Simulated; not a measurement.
# SnTe (Fm-3m): energy less the reference against strain, fitted and tested on a withheld row

The database entry behind the starting cell differs from later determinations by our own check (about 0.3 % short), so it need not match the best structure at ambient conditions.

System: SnTe (Fm-3m), 1 Sn and 1 Te in the cell. From the study “SnTe (Fm-3m) under uniaxial strain along [001]”.

Method: DFT PBEsol, scalar-relativistic, plane waves, PAW; PAW set soft_1. Settings shared by all rows: cutoff 420 eV. Spin-orbit coupling is left out, which can matter for the heavy elements here. The PAW files were made for PBE; the program adapts parts of them to the functional of the run, but their partial waves stay those of PBE, an approximation that was not tested in this session. Only the zone centre was solved, so an instability at another wavevector cannot show here.

Stress is positive in compression; energies are extrapolated to zero smearing, and E0 is that at rest; imaginary frequencies occur in the series; the edges not held and the atoms are relaxed in each cell.

The table, with one value held back:

| strain (%) | energy less the reference (meV/atom) |
| --- | --- |
| -4 | 25.17 |
| -3 | 13.59 |
| -2 | 5.80 |
| -1 | 1.40 |
| 0 | 0.00 |
| 1 | 1.26 |
| 2 | 4.86 |
| 3 | ? |
| 4 | 17.93 |

**Question.** What energy less the reference should the row at strain = 3 % hold? Fit a suitable law to the other rows.

**Law.** Counted from rest, the energy starts with the square of the strain, and a cubic term holds the first anharmonic part. In symbols, E = c2 x² + c3 x³, x in %, with energy less the reference in meV/atom.

**Fit.** Least squares on 7 rows gives c2 = 1.3453 and c3 = -0.056463.

| strain (%) | computed | fit | computed − fit |
| --- | --- | --- | --- |
| -4 | 25.17 | 25.138 | 0.032 |
| -3 | 13.59 | 13.632 | -0.042 |
| -2 | 5.80 | 5.833 | -0.033 |
| -1 | 1.40 | 1.402 | -0.002 |
| 1 | 1.26 | 1.289 | -0.029 |
| 2 | 4.86 | 4.929 | -0.069 |
| 4 | 17.93 | 17.911 | 0.019 |

The cubic term is negative, so stretching costs less than compression of the same size.

**Prediction.** At strain = 3 % the law predicts 10.583 meV/atom. The computed value is 10.51 meV/atom, 0.073 below the prediction. The row lies between fitted rows, so this is an interpolation. The miss is 1.9 times the rms residual of the fit, 0.038.

Measured cost of this study's runs, whether or not they are used above (PBEsol, SnTe, 2 atoms, cutoff 420 eV), all on 4 threads of AMD EPYC (Zen 3), shared host:

| run | k-mesh | runs | wall time |
| --- | --- | --- | --- |
| cell relaxation | 10×10×10 | 1 | 11 s |
| cell relaxation | 12×12×12 | 9 | 7.7 to 24 s each |
| DFPT phonons | 12×12×12 | 9 | 36 to 86 s each |

[Hosts, paths, dates, database ids (printed as entryN), source tags and the programs' standing remarks are cut or masked in the printed files.]
